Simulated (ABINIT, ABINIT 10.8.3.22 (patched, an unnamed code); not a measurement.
# CsH (Fm-3m): G0W0 on several meshes in ABINIT

Aim: the GW shift of CsH (Fm-3m) against the k mesh.

Program: ABINIT 10.8.3.22 (patched build). Level of theory: LDA and many-body steps on it, plane waves. Results are calculated unless marked as measured.

The database entry behind the starting cell differs from later determinations by our own check (0.1 to 0.3 % short, probably kX units), so it need not match the best structure at ambient conditions.

### Step 1. Starting point

Symmetry: Fm-3m, No. 225, cubic system. Conventional cell: a = 6.376 Å, b = 6.376 Å, c = 6.376 Å, α = 90.00°, β = 90.00°, γ = 90.00°. Cs has 6 H at 3.19 Å nearest. Nearest to H lie 6 Cs at 3.19 Å. Farther neighbours are not listed.

The cell and positions come from the Crystallography Open Database and are kept as given unless a step says otherwise. Spin-orbit coupling is left out unless a step names it.

### Step 2. Empty states on the mesh, 4×4×4 mesh, 120 bands

This step: ABINIT 10.8.3.22 (patched build); DFT, LDA, plane waves, norm-conserving pseudopotentials.

The sums over transitions need many empty states on a uniform mesh; this step solves for them.

Contents of run.abi:

```
acell 3*1.0 Angstrom
rprim 
  -0.000000000000 3.188000000000 3.188000000000
  3.188000000000 -0.000000000000 3.188000000000
  3.188000000000 3.188000000000 -0.000000000000
ntypat 2
znucl 55 1
natom 2
typat 1 2
xred 
  0.000000000000 0.000000000000 0.000000000000
  0.500000000000 0.500000000000 0.500000000000
pp_dirpath "pseudos"
pseudos "Cs.upf, H.upf"
ecut 31
ngkpt 4 4 4
nshiftk 1
shiftk 0 0 0
kptopt 1
chksymbreak 0
iscf -2
irdden 1
istwfk *1
nband 120
nbdbuf 10
tolwfr 1e-09
nstep 60
prtvol 0
indata_prefix "in"
outdata_prefix "out"
tmpdata_prefix "tmp"
```

The run is started by

```sh
$ abinit run.abi > log
```

Numbers of over 12 decimals in the logs are rounded to 6 here.

What it wrote:

```text
.Version 10.8.3.22 of ABINIT. v10.8.2 released Aug 2026.

 Symmetries : space group Fm -3 m (#225); Bravais cF (face-center cubic)
[... echo of the input left out ...]
== DATASET  1 ==================================================================
-   mpi_nproc: 1, omp_nthreads: -1 (-1 if OMP is not activated)

--- !DatasetInfo
iteration_state: {dtset: 1, }
dimensions: {natom: 2, nkpt: 8, mband: 120, nsppol: 1, nspinor: 1, nspden: 1, mpw: 3647, }
cutoff_energies: {ecut:  31.0, pawecutdg:  -1.0, }
[...]
2.56034    2.56034    2.56034    2.56442    2.56442    2.56442    2.58321    2.58321
   2.58321    2.60111    2.63027    2.63027    2.63515    2.63515    2.63515    2.68165
 prteigrs : prtvol=0 or 1, do not print more k-points.

== END DATASET(S) ==============================================================
================================================================================

 -outvars: echo values of variables after computation  --------
            nband         120
             nkpt           8
          spgroup         225
 [... the other variables as echoed above ...]

 Calculation completed.
```

Elapsed: 1.7 min, on 1 MPI rank of Arm Neoverse V1, shared host; peak memory 0.12 GiB.

Numbers from this step:

| Item | Value |
| --- | --- |
| gap | 1.956 eV |
| k of the valence top | 0.5, 0, 0 |
| k of the conduction bottom | 0.5, 0, 0 |
| least direct gap | 1.956 eV |
| k points computed | 8 |
| lowest point of the top converged band, above the valence top | 68.0336 eV |

On this mesh the gap is 1.956 eV.

The density comes from a self-consistent run that is not shown.

### Step 3. Screening, 4×4×4 mesh, 47 bands, screening to 114.3 eV

The RPA dielectric matrix is built and inverted for each q.

This step: RPA screening on LDA, plane waves, norm-conserving pseudopotentials.

Edit run.abi of step 2 so:

```diff
@@ -20,10 +20,11 @@
 chksymbreak 0
-iscf -2
-irdden 1
 istwfk *1
-nband 120
-nbdbuf 10
-tolwfr 1e-09
-nstep 60
-prtvol 0
+occopt 1
+irdwfk 1
+optdriver 3
+nband 47
+ecuteps 4.2
+inclvkb 2
+awtr 1
+symchi 1
 indata_prefix "in"
```

The run is started by

```sh
$ abinit run.abi > log
```

What it wrote:

```text
.Version 10.8.3.22 of ABINIT. v10.8.2 released Aug 2026.

 Symmetries : space group Fm -3 m (#225); Bravais cF (face-center cubic)
[... echo of the input left out ...]
== DATASET  1 ==================================================================
-   mpi_nproc: 1, omp_nthreads: -1 (-1 if OMP is not activated)

--- !DatasetInfo
iteration_state: {dtset: 1, }
dimensions: {natom: 2, nkpt: 8, mband: 47, nsppol: 1, nspinor: 1, nspden: 1, mpw: 3647, }
cutoff_energies: {ecut:  31.0, pawecutdg:  -1.0, }
electrons: {nelect:   1.00000000E+01, charge:   0.00000000E+00, occopt:   1.00000000E+00, tsmear:   1.00000000E-02, }

 SCREENING: Calculation of the susceptibility and dielectric matrices

 Based on a program developped by R.W. Godby, V. Olevano, G. Onida, and L. Reining.
 Incorporated in ABINIT by V. Olevano, G.-M. Rignanese, and M. Torrent.
.Using double precision arithmetic ; gwpc =  8

[... cell and pseudopotentials left out ...]
--------------------------------------------------------------------------------

 ==== K-mesh for the wavefunctions ====
 Number of points in the irreducible wedge :     8
[... list of points left out ...]
 Together with 48 symmetry operations and time-reversal symmetry
 yields    64 points in the full Brillouin Zone.

 ==== Q-mesh for the screening function ====
 Number of points in the irreducible wedge :     8
[... list of points left out ...]
 Together with 48 symmetry operations and time-reversal symmetry
 yields    64 points in the full Brillouin Zone.

 setmesh: FFT mesh size selected  =    30x   30x   30
          total number of points  =        27000

 vcoul_init : cutoff-mode = AUXILIARY_FUNCTION
 q-points for optical limit:   1
     1)      0.000010    0.000020    0.000030

- screening: taking advantage of time-reversal symmetry
- Maximum band index for partially occupied states nbvw = 5
- Remaining bands to be divided among processors   nbcw = 42
- Number of bands treated by each node ~42

 Number of electrons calculated from density =   10.0000; Expected =   10.0000
 average of density, n =  0.022867
 r_s =    2.1856
 omega_plasma =   14.5870 [eV]

 calculating chi0 at frequencies [eV] :
  1    0.000000E+00    0.000000E+00
  2    0.000000E+00    1.458696E+01

--------------------------------------------------------------------------------
  q-point number  1        q = ( 0.000000, 0.000000, 0.000000) [r.l.u.]
--------------------------------------------------------------------------------
[... chi0 elements left out ...]
 For q-point:  0.000010 0.000020 0.000030
  dielectric constant =   3.2420
  dielectric constant without local fields =   3.7581

  Average fulfillment of the sum rule on Im[epsilon] for q-point    1 :     70.43  [%]
[... wings left out ...]
  q-point number  2        q = ( 0.250000, 0.000000, 0.000000) [r.l.u.]
--------------------------------------------------------------------------------
[... chi0 elements left out ...]
  Average fulfillment of the sum rule on Im[epsilon] for q-point    2 :     93.65  [%]

 [... 6 further q-points ...]
```

Run time: 19 s. Hardware: 1 MPI rank; peak memory 0.26 GiB.

Numbers from this step:

| Property | Result |
| --- | --- |
| ε∞ with local fields, on this mesh, along the program's q direction | 3.242 |
| the same without local fields | 3.758 |
| plasma frequency | 14.59 eV |
| plane waves in the screening matrix | 169 |

Local fields lower ε∞ by 14 %.

### Step 4. 4×4×4

The self-energy is evaluated for the states that the input lists, and the levels follow from it, in one-shot runs by the linearised quasiparticle equation.

This step: G0W0 on LDA, plane waves, norm-conserving pseudopotentials.

Edit run.abi of step 3 so:

```diff
@@ -23,8 +23,17 @@
 irdwfk 1
-optdriver 3
+optdriver 4
 nband 47
+gwcalctyp 0
+ecutsigx 31
+symsigma 1
+nkptgw 2
+kptgw 
+  0.5000000000 0.0000000000 0.0000000000
+  0.0000000000 0.0000000000 0.0000000000
+bdgw 
+  3 8
+  2 8
 ecuteps 4.2
-inclvkb 2
-awtr 1
-symchi 1
+irdscr 1
+ppmodel 1
 indata_prefix "in"
```

The run is started by

```sh
$ abinit run.abi > log
```

What it wrote:

```text
.Version 10.8.3.22 of ABINIT. v10.8.2 released Aug 2026.

 Symmetries : space group Fm -3 m (#225); Bravais cF (face-center cubic)
[... echo of the input left out ...]
== DATASET  1 ==================================================================
-   mpi_nproc: 1, omp_nthreads: -1 (-1 if OMP is not activated)

--- !DatasetInfo
iteration_state: {dtset: 1, }
dimensions: {natom: 2, nkpt: 8, mband: 47, nsppol: 1, nspinor: 1, nspden: 1, mpw: 3647, }
cutoff_energies: {ecut:  31.0, pawecutdg:  -1.0, }
electrons: {nelect:   1.00000000E+01, charge:   0.00000000E+00, occopt:   1.00000000E+00, tsmear:   1.00000000E-02, }

 SIGMA: Calculation of the GW corrections

 Based on a program developped by R.W. Godby, V. Olevano, G. Onida, and L. Reining.
 Incorporated in ABINIT by V. Olevano, G.-M. Rignanese, and M. Torrent.
.Using double precision arithmetic ; gwpc =  8

[... cell and pseudopotentials left out ...]
--------------------------------------------------------------------------------

 ==== K-mesh for the wavefunctions ====
 Number of points in the irreducible wedge :     8
[... list of points left out ...]
 Together with 48 symmetry operations and time-reversal symmetry
 yields    64 points in the full Brillouin Zone.

 ==== Q-mesh for screening function ====
 Number of points in the irreducible wedge :     8
[... list of points left out ...]
 Together with 48 symmetry operations and time-reversal symmetry
 yields    64 points in the full Brillouin Zone.

 vcoul_init : cutoff-mode = AUXILIARY_FUNCTION
 q-points for optical limit:   1
     1)      0.000010    0.000020    0.000030
 setmesh: FFT mesh size selected  =    45x   45x   45
          total number of points  =        91125

 Number of electrons calculated from density =   10.0000; Expected =   10.0000
 average of density, n =  0.022867
 r_s =    2.1856
 omega_plasma =   14.5870 [eV]

 === KS Band Gaps ===
  >>>> For spin  1
   Minimum direct gap =   1.9563 [eV], located at k-point      :   0.5000  0.0000  0.0000
   Fundamental gap    =   1.9563 [eV], Top of valence bands at :   0.5000  0.0000  0.0000
                                       Bottom of conduction at :   0.5000  0.0000  0.0000
 SIGMA fundamental parameters:
 PLASMON POLE MODEL  1
 number of plane-waves for SigmaX                 3647
 number of plane-waves for SigmaC and W            169
 number of plane-waves for wavefunctions          3647
 number of bands                                    47
 number of independent spin polarizations            1
 number of spinorial components                      1
 number of k-points in IBZ                           8
 number of q-points in IBZ                           8
 number of symmetry operations                      48
 number of k-points in BZ                           64
 number of q-points in BZ                           64
 number of frequencies for dSigma/dE                 9
 frequency step for dSigma/dE [eV]                0.25
 number of omega for Sigma on real axis              0
 max omega for Sigma on real axis  [eV]           0.00
 zcut for avoiding poles [eV]                     0.10

 EPSILON^-1 parameters (SCR file):
 dimension of the eps^-1 matrix on file            169
 dimension of the eps^-1 matrix used               169
 number of plane-waves for wavefunctions          3647
 number of bands                                    47
 number of q-points in IBZ                           8
 number of frequencies                               2
 number of real frequencies                          1
 number of imag frequencies                          1

 matrix elements of self-energy operator (all in [eV])

 Perturbative Calculation

--- !SelfEnergy_ee
iteration_state: {dtset: 1, }
kpoint     : [   0.500,    0.000,    0.000, ]
spin       : 1
KS_gap     :    1.956
QP_gap     :    4.019
Delta_QP_KS:    2.063
data: !SigmaeeData |
     Band     E0 <VxcDFT>   SigX SigC(E0)      Z dSigC/dE  Sig(E)    E-E0       E
        3  -6.239 -12.949 -17.428   2.583   0.782  -0.278 -14.432  -1.483  -7.723
        4  -6.239 -12.949 -17.428   2.583   0.782  -0.278 -14.432  -1.483  -7.723
        5   1.748 -10.145 -13.340   1.751   0.776  -0.289 -11.265  -1.121   0.627
        6   3.704  -6.808  -2.820  -2.856   0.833  -0.201  -5.866   0.942   4.646
        7   6.327  -8.086  -3.583  -3.018   0.823  -0.216  -6.865   1.221   7.548
        8   6.327  -8.086  -3.583  -3.018   0.823  -0.216  -6.865   1.221   7.548

--- !SelfEnergy_ee
iteration_state: {dtset: 1, }
kpoint     : [   0.000,    0.000,    0.000, ]
spin       : 1
KS_gap     :    6.878
QP_gap     :    9.324
Delta_QP_KS:    2.446
data: !SigmaeeData |
     Band     E0 <VxcDFT>   SigX SigC(E0)      Z dSigC/dE  Sig(E)    E-E0       E
[...]
6   6.764  -8.085  -3.323  -3.207   0.818  -0.223  -6.814   1.271   8.036
        7   6.764  -8.085  -3.323  -3.207   0.818  -0.223  -6.814   1.271   8.036
        8   6.764  -8.085  -3.323  -3.207   0.818  -0.223  -6.814   1.271   8.036

== END DATASET(S) ==============================================================
================================================================================

 -outvars: echo values of variables after computation  --------
           etotal      0.0000000000E+00
            nband          47
             nkpt           8
          spgroup         225
 [... the other variables as echoed above ...]

 Calculation completed.
```

The job ended after 13 s (1 MPI rank; peak memory 0.28 GiB).

This step gave:

```yaml
g0w0_gap_on_the_points_computed: 4.019 eV
starting_gap_on_the_mesh: 1.956 eV
k_of_the_valence_top: 0.5, 0, 0
k_of_the_conduction_bottom: 0.5, 0, 0
z_at_the_valence_top: 0.776
z_at_the_conduction_bottom: 0.833
least_direct_g0w0_gap_on_the_computed_points: 4.019 eV
```

The gap on the mesh goes from 1.96 eV to 4.02 eV, a correction of +2.06 eV.

### Step 5. Empty states on the mesh, 2×2×2 mesh, 51 bands

This step: DFT, LDA, plane waves, norm-conserving pseudopotentials.

Edit run.abi of step 4 so:

```diff
@@ -15,3 +15,3 @@
 ecut 31
-ngkpt 4 4 4
+ngkpt 2 2 2
 nshiftk 1
@@ -20,20 +20,10 @@
 chksymbreak 0
+iscf -2
+irdden 1
 istwfk *1
-occopt 1
-irdwfk 1
-optdriver 4
-nband 47
-gwcalctyp 0
-ecutsigx 31
-symsigma 1
-nkptgw 2
-kptgw 
-  0.5000000000 0.0000000000 0.0000000000
-  0.0000000000 0.0000000000 0.0000000000
-bdgw 
-  3 8
-  2 8
-ecuteps 4.2
-irdscr 1
-ppmodel 1
+nband 51
+nbdbuf 4
+tolwfr 1e-09
+nstep 60
+prtvol 0
 indata_prefix "in"
```

The run is started by

```sh
$ abinit run.abi > log
```

What it wrote:

```text
.Version 10.8.3.22 of ABINIT. v10.8.2 released Aug 2026.

 Symmetries : space group Fm -3 m (#225); Bravais cF (face-center cubic)
[... echo of the input left out ...]
== DATASET  1 ==================================================================
-   mpi_nproc: 1, omp_nthreads: -1 (-1 if OMP is not activated)

--- !DatasetInfo
iteration_state: {dtset: 1, }
dimensions: {natom: 2, nkpt: 3, mband: 51, nsppol: 1, nspinor: 1, nspden: 1, mpw: 3647, }
cutoff_energies: {ecut:  31.0, pawecutdg:  -1.0, }
[...]
1.07738    1.07738    1.15030    1.15030    1.16195    1.19516    1.19516    1.19516
   1.24777    1.24777    1.24777    1.33374    1.33374    1.33374    1.40700    1.40700
   1.40700    1.41736    1.41875
 prteigrs : prtvol=0 or 1, do not print more k-points.

== END DATASET(S) ==============================================================
================================================================================

 -outvars: echo values of variables after computation  --------
            nband          51
             nkpt           3
          spgroup         225
 [... the other variables as echoed above ...]

 Calculation completed.
```

Elapsed: 16 s, on 1 MPI rank; peak memory 0.07 GiB.

Numbers from this step:

```yaml
gap: 1.956 eV
k_of_the_valence_top: 0.5, 0, 0
k_of_the_conduction_bottom: 0.5, 0, 0
least_direct_gap: 1.956 eV
k_points_computed: 3
lowest_point_of_the_top_converged_band_above_the_valence_top: 33.98 eV
```

On this mesh the gap is 1.956 eV.

(Part 1 of 2 ends here.)

[Paths, hosts, dates, memory and timing lines, banners, echoed tables and standing remarks are left out of the program output.]

[Logs are printed without paths, hosts, clocks, repeated set-up lines and the standing remarks that a program may print on its own settings, such as how far it seeks lower states.]

[Runs of the session that timed out or met a known fault of the program may be left out.]

[Hosts, paths, dates, database ids (printed as entryN), source tags and the programs' standing remarks are cut or masked in the printed files.]

[G0W0 gaps are taken among the corrected bands and points alone; a level outside them can change the order at an edge.]

[Where the unnamed code stands beside ABINIT at settings called matched, ABINIT's density can come from a denser mesh and the files from another edition; pairs whose starting gaps differed by over 0.03 eV were left out, so agreement reads better than it is.]
